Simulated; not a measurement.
**H_F (0) in a 72-atom cell of MgF2 (P4_2/mnm)**

One charge state (0) of a hydrogen on a lattice site in MgF2 (P4_2/mnm), run in a cell of 72 host atoms with 1 F taken out and 1 H put in.

Main program and level: unnamed code; plane-wave PAW DFT, PBEsol; relaxation and single points of a defect supercell.

## Step 1: Set-up

The cell holds 72 atoms: 24 Mg, 47 F and 1 H. Its edges and angles: a = 9.279 Å, b = 9.279 Å, c = 9.191 Å, α = 90.0°, β = 90.0°, γ = 90.0°. It derives from MgF2 (space group P4_2/mnm). Nearest the centre at fractional (0.402, 0.598, 0.500): H28 at 0.00 Å, Mg25 at 1.99 Å, Mg62 at 2.00 Å, Mg68 at 2.00 Å, F48 at 2.58 Å, F29 at 2.82 Å, F15 at 2.82 Å, F35 at 2.82 Å.

The host's dielectric constants go in as inputs: (2.03, 2.03, 2.06) for the electrons alone, (5.73, 5.73, 4.84) with the ions, from a response run on this crystal (DFPT, PBEsol) at that run's own cell.

The cell's shortest repeat is 9.2 Å.

## Step 2: Geometry, PBEsol

Random displacements of about 0.05 Å break the site symmetry at the start, so that the relaxation can reach a distorted minimum if there is one. Forces are taken at one point at (¼, ¼, ¼).

q0.relax/input.yaml

```yaml
crystal:
  lattice:
    - [9.27873723, 0.0, 0.0]
    - [0.0, 9.27873723, 0.0]
    - [0.0, 0.0, 9.19092355]
  atoms:
    - { symbol: Mg, position: [0.25, 0.25, 0.16666667] }
    - { symbol: Mg, position: [0.0, 0.0, 0.0] }
    - { symbol: F, position: [0.34826869, 0.34826869, 0.0] }
    - { symbol: F, position: [0.40173131, 0.09826869, 0.16666667] }
    - { symbol: F, position: [0.15173131, 0.15173131, 0.0] }
    - { symbol: F, position: [0.09826869, 0.40173131, 0.16666667] }
    - { symbol: Mg, position: [0.25, 0.25, 0.5] }
    - { symbol: Mg, position: [0.0, 0.0, 0.33333333] }
    - { symbol: F, position: [0.34826869, 0.34826869, 0.33333333] }
    - { symbol: F, position: [0.40173131, 0.09826869, 0.5] }
    - { symbol: F, position: [0.15173131, 0.15173131, 0.33333333] }
    - { symbol: F, position: [0.09826869, 0.40173131, 0.5] }
    - { symbol: Mg, position: [0.25, 0.25, 0.83333333] }
    - { symbol: Mg, position: [0.0, 0.0, 0.66666667] }
    - { symbol: F, position: [0.34826869, 0.34826869, 0.66666667] }
    - { symbol: F, position: [0.40173131, 0.09826869, 0.83333333] }
    - { symbol: F, position: [0.15173131, 0.15173131, 0.66666667] }
    - { symbol: F, position: [0.09826869, 0.40173131, 0.83333333] }
    - { symbol: Mg, position: [0.25, 0.75, 0.16666667] }
    - { symbol: Mg, position: [0.0, 0.5, 0.0] }
    - { symbol: F, position: [0.34826869, 0.84826869, 0.0] }
    - { symbol: F, position: [0.40173131, 0.59826869, 0.16666667] }
    - { symbol: F, position: [0.15173131, 0.65173131, 0.0] }
    - { symbol: F, position: [0.09826869, 0.90173131, 0.16666667] }
    - { symbol: Mg, position: [0.25, 0.75, 0.5] }
    - { symbol: Mg, position: [0.0, 0.5, 0.33333333] }
    - { symbol: F, position: [0.34826869, 0.84826869, 0.33333333] }
    - { symbol: H, position: [0.40173131, 0.59826869, 0.5] }
    - { symbol: F, position: [0.15173131, 0.65173131, 0.33333333] }
    - { symbol: F, position: [0.09826869, 0.90173131, 0.5] }
    - { symbol: Mg, position: [0.25, 0.75, 0.83333333] }
    - { symbol: Mg, position: [0.0, 0.5, 0.66666667] }
    - { symbol: F, position: [0.34826869, 0.84826869, 0.66666667] }
    - { symbol: F, position: [0.40173131, 0.59826869, 0.83333333] }
    - { symbol: F, position: [0.15173131, 0.65173131, 0.66666667] }
    - { symbol: F, position: [0.09826869, 0.90173131, 0.83333333] }
    - { symbol: Mg, position: [0.75, 0.25, 0.16666667] }
    - { symbol: Mg, position: [0.5, 0.0, 0.0] }
    - { symbol: F, position: [0.84826869, 0.34826869, 0.0] }
    - { symbol: F, position: [0.90173131, 0.09826869, 0.16666667] }
    - { symbol: F, position: [0.65173131, 0.15173131, 0.0] }
    - { symbol: F, position: [0.59826869, 0.40173131, 0.16666667] }
    - { symbol: Mg, position: [0.75, 0.25, 0.5] }
    - { symbol: Mg, position: [0.5, 0.0, 0.33333333] }
    - { symbol: F, position: [0.84826869, 0.34826869, 0.33333333] }
    - { symbol: F, position: [0.90173131, 0.09826869, 0.5] }
    - { symbol: F, position: [0.65173131, 0.15173131, 0.33333333] }
    - { symbol: F, position: [0.59826869, 0.40173131, 0.5] }
    - { symbol: Mg, position: [0.75, 0.25, 0.83333333] }
    - { symbol: Mg, position: [0.5, 0.0, 0.66666667] }
    - { symbol: F, position: [0.84826869, 0.34826869, 0.66666667] }
    - { symbol: F, position: [0.90173131, 0.09826869, 0.83333333] }
    - { symbol: F, position: [0.65173131, 0.15173131, 0.66666667] }
    - { symbol: F, position: [0.59826869, 0.40173131, 0.83333333] }
    - { symbol: Mg, position: [0.75, 0.75, 0.16666667] }
    - { symbol: Mg, position: [0.5, 0.5, 0.0] }
    - { symbol: F, position: [0.84826869, 0.84826869, 0.0] }
    - { symbol: F, position: [0.90173131, 0.59826869, 0.16666667] }
    - { symbol: F, position: [0.65173131, 0.65173131, 0.0] }
    - { symbol: F, position: [0.59826869, 0.90173131, 0.16666667] }
    - { symbol: Mg, position: [0.75, 0.75, 0.5] }
    - { symbol: Mg, position: [0.5, 0.5, 0.33333333] }
    - { symbol: F, position: [0.84826869, 0.84826869, 0.33333333] }
    - { symbol: F, position: [0.90173131, 0.59826869, 0.5] }
    - { symbol: F, position: [0.65173131, 0.65173131, 0.33333333] }
    - { symbol: F, position: [0.59826869, 0.90173131, 0.5] }
    - { symbol: Mg, position: [0.75, 0.75, 0.83333333] }
    - { symbol: Mg, position: [0.5, 0.5, 0.66666667] }
    - { symbol: F, position: [0.84826869, 0.84826869, 0.66666667] }
    - { symbol: F, position: [0.90173131, 0.59826869, 0.83333333] }
    - { symbol: F, position: [0.65173131, 0.65173131, 0.66666667] }
    - { symbol: F, position: [0.59826869, 0.90173131, 0.83333333] }
  host:
    repeats: [2, 2, 3]
    atoms:
      - { symbol: Mg, position: [0.5, 0.5, 0.5] }
      - { symbol: Mg, position: [0.0, 0.0, 0.0] }
      - { symbol: F, position: [0.69653738, 0.69653738, 0.0] }
      - { symbol: F, position: [0.80346262, 0.19653738, 0.5] }
      - { symbol: F, position: [0.30346262, 0.30346262, 0.0] }
      - { symbol: F, position: [0.19653738, 0.80346262, 0.5] }
basis:
  ecutwfc: 420
  xc_grid: 2
hamiltonian:
  xc: pbesol
  pseudopotentials: { kind: paw, paw: { folder: soft_1 }, xc_functional: pbe }
kpoints:
  mp_grid: { grid: [1, 1, 1], shift: [0.25, 0.25, 0.25] }
scf:
  occupations: { method: fixed }
  max_iter: 60
output:
  forces: true
  charged_corrections:
    epsilon: [2.03, 2.03, 2.06]
    static_epsilon: [5.73, 5.73, 4.84]
    defect_position: [0.401731, 0.598269, 0.5]
relax:
  f_tol: 0.02
  max_steps: 80
  random_displacement: { amplitude: 0.05, seed: 6461 }
checkpoint:
  write: "../q0.relax.run"
  compress: false
  write_wavefunctions: true
  write_every: 100000
```

Run with:

```console
dft run input.yaml --threads 4 --pin off --max-ram 7536MiB --backend cpu --events-out ev --progress --plain --runs-dir out
```

Numbers of over 12 decimals in the logs are rounded to 6 here.

Log:

```text
[... repeated set-up lines and file paths are left out, and long positions are rounded to six places ...]
Engine: dft, aarch64-unknown-linux-gnu
Pseudopotentials: kind: paw
Pseudopotential: Mg, paw, valence charge 10, recommended cutoff 420 eV (normal), soft_1/Mg.paw
Pseudopotential: F, paw, valence charge 7, recommended cutoff 420 eV (normal), soft_1/F.paw
Pseudopotential: H, paw, valence charge 1, recommended cutoff 420 eV (normal), soft_1/H.paw
Functional definition: PBEsol
  exchange = pbesol_x
  correlation = pbesol_c
Crystal: 72 atoms, lattice volume = 791.292 Å³
Basis set: ecut = 420 eV, 15483 PW (Γ), exchange–correlation on 128×128×128 points (8 copies of the dense FFT grid, shifted against one another)
Bands: 357, of which v1, the nominal top of the filled ones, is band 285 counted from 1 (284 counted from 0)
Symmetry: 1 space group operations
k-points: 1
Non-local potential: Mg, projectors of the file, l = 0: 3, l = 1: 2, l = 2: 1
Non-local potential: F, projectors of the file, l = 0: 2, l = 1: 2, l = 2: 1
Non-local potential: H, projectors of the file, l = 0: 2, l = 1: 1
PAW form: soft (Blöchl's): semilocal exchange-correlation on the pseudo side does not see the compensation charge
PAW frozen core: Mg, regenerated for the run's functional, and the local potential with it (the file was generated under x = pbe(κ = 0.804, μ = 0.219515), c = pbe(β = 0.066725))
PAW frozen core: F, regenerated for the run's functional, and the local potential with it (the file was generated under x = pbe(κ = 0.804, μ = 0.219515), c = pbe(β = 0.066725))
PAW one-centre angular grid: Mg, 110 points (default); XC on 64 Gauss nodes
PAW one-centre angular grid: F, 110 points (default); XC on 64 Gauss nodes
PAW one-centre angular grid: H, 110 points (default); XC on 64 Gauss nodes
Initial density: superposition of atomic densities (chi_scale 0.1, normalization cell, long waves kept (reshape's long-wave potential 0.50 eV rms))
Initial wavefunctions: pseudopotential atomic-orbital guess
Functional: x = pbesol(κ = 0.804, μ = 0.123457), c = pbesol(β = 0.046)
SCF iter   1: F=—  HF=-83670.870791 eV  |F-HF|=—  |Δ(HF+E_count)|=         —  Δρ=1.19e-1  dr2=7.91e1  ethr=3.10e-3  ⟨swp⟩=5.0  Hψ=1059  notcnv=0  defer=69
preconditioner: auto → Resta (q_TF=auto, 2.583 Å⁻¹)  ε∞=3.0  [insulator: Δε(μ)=5.384 eV  Ē_g=18.093 eV  n_scr=250 (ndim 8)  ℏωp=25.7 eV  f_vac=0.002  ε∞_Penn≈3.0]
SCF iter   2: F=—  HF=-83647.131043 eV  |F-HF|=—  |Δ(HF+E_count)|=    2.37e1  Δρ=4.89e-2  dr2=1.69e1  ethr=3.10e-3  ⟨swp⟩=3.0  Hψ=651  notcnv=0  defer=69
SCF iter   3: F=—  HF=-83643.673169 eV  |F-HF|=—  |Δ(HF+E_count)|=    3.46e0  Δρ=1.91e-2  dr2=3.28e0  ethr=2.97e-3  ⟨swp⟩=3.0  Hψ=648  notcnv=0  defer=65
SCF iter   4: F=—  HF=-83642.849384 eV  |F-HF|=—  |Δ(HF+E_count)|=   8.24e-1  Δρ=4.23e-3  dr2=1.78e-1  ethr=5.76e-4  ⟨swp⟩=3.0  Hψ=448  notcnv=0  defer=67
SCF iter   5: F=—  HF=-83642.856520 eV  |F-HF|=—  |Δ(HF+E_count)|=   7.14e-3  Δρ=1.58e-3  dr2=1.34e-2  ethr=3.13e-5  ⟨swp⟩=2.0  Hψ=562  notcnv=0  defer=70
SCF iter   6: F=—  HF=-83642.867637 eV  |F-HF|=—  |Δ(HF+E_count)|=   1.11e-2  Δρ=1.03e-3  dr2=4.53e-3  ethr=2.34e-6  ⟨swp⟩=2.0  Hψ=486  notcnv=0  defer=70
SCF iter   7: F=—  HF=-83642.868626 eV  |F-HF|=—  |Δ(HF+E_count)|=   9.89e-4  Δρ=1.67e-4  dr2=1.34e-4  ethr=7.95e-7  ⟨swp⟩=2.0  Hψ=483  notcnv=0  defer=70
SCF iter   8: F=—  HF=-83642.868862 eV  |F-HF|=—  |Δ(HF+E_count)|=   2.36e-4  Δρ=2.94e-5  dr2=5.11e-6  ethr=2.36e-8  ⟨swp⟩=2.0  Hψ=554  notcnv=0  defer=70
SCF iter   9: F=-83642.868865 eV  HF=-83642.868866 eV  |F-HF|=6.69e-7  |Δ(HF+E_count)|=   3.79e-6  Δρ=1.83e-5  dr2=1.52e-6  ethr=8.97e-10  ⟨swp⟩=3.0  Hψ=931  notcnv=0
SCF 1 converged in 9 iterations: F = -83642.868865 eV  dr2 = 1.52e-6
  greatest PAW one-centre occupation: 1.000 electrons in one spin orbital (limit 2), on the Mg atom at site 1 (counted from 0), in its partial waves of l = 0
relax step   1: F+E_penalty+E_count = -83642.86886521 eV  Δ(F+E_penalty+E_count) = +0.000e0 eV  max|allowed force component| = 9.368e-1 eV/Å  Δτ_max = 0.0000 Å  (9 SCF iters, dr2 threshold 1.00e-5 eV, accepted)
[... the SCF cycles and remarks between the steps are left out from here to the last step ...]
relax step   2: F+E_penalty+E_count = -83643.30192904 eV  Δ(F+E_penalty+E_count) = -4.331e-1 eV  max|allowed force component| = 7.183e-1 eV/Å  Δτ_max = 0.0675 Å  (5 SCF iters, dr2 threshold 5.49e-5 eV, accepted)
relax step   3: F+E_penalty+E_count = -83643.64240751 eV  Δ(F+E_penalty+E_count) = -3.405e-1 eV  max|allowed force component| = 1.374e-1 eV/Å  Δτ_max = 0.0467 Å  (5 SCF iters, dr2 threshold 3.23e-5 eV, accepted)
relax step   4: F+E_penalty+E_count = -83643.65550369 eV  Δ(F+E_penalty+E_count) = -1.310e-2 eV  max|allowed force component| = 4.269e-3 eV/Å  Δτ_max = 0.0144 Å  (6 SCF iters, dr2 threshold 1.18e-6 eV, accepted)
iter 1 solved again at ethr=3.22e-11 eV; its pass at ethr=3.10e-3 eV (dr2=1.83e-7 eV) is discarded
SCF iter   1: F=—  HF=-83643.655559 eV  |F-HF|=—  |Δ(HF+E_count)|=         —  Δρ=6.14e-6  dr2=1.84e-7  ethr=3.22e-11  ⟨swp⟩=1.0  Hψ=863  notcnv=0  defer=65
SCF iter   2: F=-83643.655504 eV  HF=-83643.655504 eV  |F-HF|=6.26e-10  |Δ(HF+E_count)|=   5.53e-5  Δρ=2.26e-6  dr2=4.02e-8  ethr=1.75e-11  ⟨swp⟩=3.0  Hψ=1236  notcnv=0
SCF 5 converged in 2 iterations: F = -83643.655504 eV  dr2 = 4.02e-8
relax step   5: F+E_penalty+E_count = -83643.65550375 eV  Δ(F+E_penalty+E_count) = -5.697e-8 eV  max|allowed force component| = 4.269e-3 eV/Å  Δτ_max = 0.0000 Å  (2 SCF iters, accepted)
NSCF: frozen V_eff on 1 k-points
the band table was solved once a step of the walk had ended and its energy, with any forces and stress, was formed, with the checks that follow a solve (1495 applications of the Hamiltonian). They found nothing against the state; [...]
SCF converged after 2 iterations
Free energy (F): -83643.655504 eV
Harris-Foulkes:  -83643.655504 eV  (|F-HF|=6.26e-10)
Internal energy: -83643.655504 eV  (E = F + TS)
E sigma→0 (E₀):  -83643.655504 eV
Fermi energy:    3.662924 eV
--- Per-component energies (eV) ---
  E_band       = -9901.825949
  E_kinetic    = 11061.805893
  E_local      = -66224.837077  (includes V_loc(G=0)·N_el)
  E_nonlocal   = 8800.800478
  E_hartree    = 23188.262571
  E_xc         = -4239.904836
  E_vxc        = -5476.624039  (∫ρ·V_xc dr)
  E_paw        = -16276.768461  (= ΣΔE_a)
  E_vpaw       = -4439.526088  (= ΣTr[D̂ρ^β])
  E_aug_tail   = 0.029161  (compensation charges beyond the density's cutoff)
  E_ewald      = -39956.450733
  E_core_change = 3.407501  (= ΣΔE_core)
  E_smearing   = -0.000000  (= −TS)
  E_closure    = -0.000000  (closes the sum)
  Σ components = -83643.655504   (vs F -83643.655504, Δ=0.00e0)
--- Forces (eV/Å), atoms counted from 1 ---
  atom   1  Mg    -0.00427000     0.00046583    -0.00274709
  atom   2  Mg    -0.00151989     0.00078051     0.00259017
  [... 12 atoms left out ...]
  atom  15  F      0.00035739     0.00207197    -0.00194969
  [... 9 atoms left out ...]
  atom  25  Mg     0.00169589    -0.00258053    -0.00050048
  [... 2 atoms left out ...]
  atom  28  H     -0.00112891    -0.00017162    -0.00032101
  atom  29  F      0.00098343    -0.00101315     0.00074108
  [... 3 atoms left out ...]
  atom  33  F     -0.00077462     0.00043352     0.00094735
  [... 1 atom left out ...]
  atom  35  F      0.00309230     0.00201954    -0.00032971
  [... 12 atoms left out ...]
  atom  48  F      0.00053132    -0.00009020    -0.00084807
  [... 13 atoms left out ...]
  atom  62  Mg    -0.00012088     0.00007231    -0.00260685
  [... 5 atoms left out ...]
  atom  68  Mg     0.00027348    -0.00070777     0.00238743
  [... 2 atoms left out ...]
  atom  71  F      0.00004009    -0.00064350    -0.00158556
  [... 1 atom left out ...]
  max |Σ_I F_I| component: 7.65e-5 eV/Å
--- Band table (eV) ---
  k-point 0: bands = ["-68.3720", "-68.3268", "-68.3264", "-68.3253", [... 349 left out ...] "17.6797", "17.7204", "17.7645", "17.7702"]
--- Relaxed structure (5 steps of the walk, 5 accepted, 0 SCFs on fresh bases) ---
  F+E_penalty+E_count = -83643.65550375 eV   max|allowed force component| = 4.269e-3 eV/Å
  atoms:
    - { symbol: Mg, position: [0.249263, 0.250570, 0.166365] }
    - { symbol: Mg, position: [-0.000709, 0.000594, -0.000319] }
    [... 12 atoms left out ...]
    - { symbol: F, position: [0.346949, 0.349479, 0.666142] }
    [... 9 atoms left out ...]
    - { symbol: Mg, position: [0.251040, 0.748722, 0.499717] }
    [... 2 atoms left out ...]
    - { symbol: H, position: [0.401654, 0.598154, 0.499692] }
    - { symbol: F, position: [0.151884, 0.651297, 0.333233] }
    [... 3 atoms left out ...]
    - { symbol: F, position: [0.348587, 0.847806, 0.666134] }
    [... 1 atom left out ...]
    - { symbol: F, position: [0.151900, 0.651263, 0.666194] }
    [... 12 atoms left out ...]
    - { symbol: F, position: [0.596962, 0.402870, 0.499735] }
    [... 13 atoms left out ...]
    - { symbol: Mg, position: [0.498030, 0.501817, 0.334028] }
    [... 5 atoms left out ...]
    - { symbol: Mg, position: [0.497982, 0.501894, 0.665380] }
    [... 2 atoms left out ...]
    - { symbol: F, position: [0.650282, 0.653010, 0.666133] }
    [... 1 atom left out ...]
```

Elapsed: 98 s, on 4 threads of Arm Neoverse N1, shared host; peak memory 1.8 GiB.

The steps of the relaxation:

```csv
step,energy less that of the first step (eV),largest force component (eV/Å)
1,0.0000,0.9368
2,-0.4331,0.7183
3,-0.7735,0.1374
4,-0.7866,0.0043
5,-0.7866,0.0043
```

The atoms that moved most (Å, from the sites as typed, ahead of the random displacement, the mean shift of all atoms taken out):

```csv
atom,dx,dy,dz,length
Mg25,0.016,-0.017,0.000,0.023
Mg68,-0.012,0.013,-0.009,0.020
Mg62,-0.012,0.012,0.009,0.019
F33,0.010,-0.009,-0.002,0.013
F27,0.009,-0.009,0.002,0.013
F35,0.008,-0.009,-0.002,0.012
F29,0.008,-0.009,0.002,0.012
F30,0.008,-0.009,0.000,0.012
```

The largest force component ends at 0.0043 eV/Å, within the tolerance of 0.02 eV/Å. The energy fell by 0.79 eV, counted from the randomly displaced start.

Neighbours of H28 at the end:

```csv
atom,distance (Å)
Mg25,1.976
Mg68,1.979
Mg62,1.979
F48,2.563
F71,2.814
F15,2.815
F65,2.815
F9,2.815
F33,2.819
F27,2.819
F29,2.820
F35,2.820
```

(Continued in part 2 of 2.)

[Logs are printed without paths, hosts, clocks, repeated set-up lines and the standing remarks that a program may print on its own settings, such as how far it seeks lower states.]

[Hosts, paths, dates, database ids (printed as entryN), source tags and the programs' standing remarks are cut or masked in the printed files.]

[A defect's name tells the site on which it was built; relaxed atoms can leave that site.]

[For some hosts the program warned that the k-mesh of the response run may be too coarse for force constants and the static dielectric constant; such warnings are not shown here.]
